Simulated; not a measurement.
## Ca2Pb: electronic free energy of the static lattice less the lowest against volume, fitted and tested on a withheld row

System: Ca2Pb, 2 Ca and 1 Pb in the cell, space group Fm-3m. From the study “Ca2Pb: band edges against volume”.

Method: DFT PBEsol, scalar-relativistic, plane waves, PAW. Settings shared by all rows: cutoff 420 eV, 6×6×6 k-mesh, Gaussian occupations, smearing width 0.02 eV. Semilocal functionals usually give gaps that are too small, and light masses that are too light along with them. Spin–orbit coupling is left out, which can shift and split bands of the heavier elements.

Each row is one run; the cell is scaled evenly and the fractional positions agree within 0.0002.

Computed values, one withheld (times on 4 threads of Arm Neoverse V1, shared host):

```
volume (Å³/atom)  electronic free energy of the static lattice less the lowest (meV/atom)    time
          30.217                                                                    98.90  0.95 s
          31.994                                                                    38.20  0.79 s
          33.416                                                                    10.88   0.8 s
          34.483                                                                        ?  0.83 s
          36.616                                                                     0.00  0.85 s
          37.682                                                                     8.16     1 s
```

**Question.** Choose a law, fit it, and give the withheld electronic free energy of the static lattice less the lowest (volume = 34.483 Å³/atom).

**Law.** Energy against volume follows the Birch–Murnaghan form, which is a polynomial in the Eulerian strain: second order (which fixes B′ at 4), a parabola in t = (V/34.483)^(−2/3) − 1. In symbols, E = c0 + c1 t + c2 t², with electronic free energy of the static lattice less the lowest in meV/atom.

**Fit.** Least squares on 5 rows gives c0 = 0.31518, c1 = 326.831 and c2 = 8084.99.

```
volume (Å³/atom)          t  computed     fit  computed − fit
          30.217   0.092033     98.90  98.875           0.025
          31.994   0.051214     38.20  38.259          -0.059
          33.416   0.021175     10.88  10.861           0.019
          36.616  -0.039223      0.00  -0.066           0.066
          37.682  -0.057429      8.16   8.211          -0.051
```

The slope vanishes at t = -0.02021, so the minimum lies at V = 34.483 × (1 + t)^(−3/2) = 35.56 Å³/atom. There B = V d²E/dV² = (4/9)(1 + t)² (d²E/dt²) / V = 31.1 GPa.

**Prediction.** At volume = 34.483 Å³/atom, t = 0, so the law predicts 0.315 meV/atom. The computed value is 0.39 meV/atom, 0.075 above the prediction. The row lies between fitted rows, so this is an interpolation. The miss is 1.6 times the rms residual of the fit, 0.048.

[Launcher and loader lines and one remark on files are left out of these logs.]

[Logs are printed without paths, hosts, clocks, repeated set-up lines and the standing remarks that a program may print on its own settings, such as how far it seeks lower states.]

[Hosts, paths, dates, database ids (printed as entryN), source tags and the programs' standing remarks are cut or masked in the printed files.]
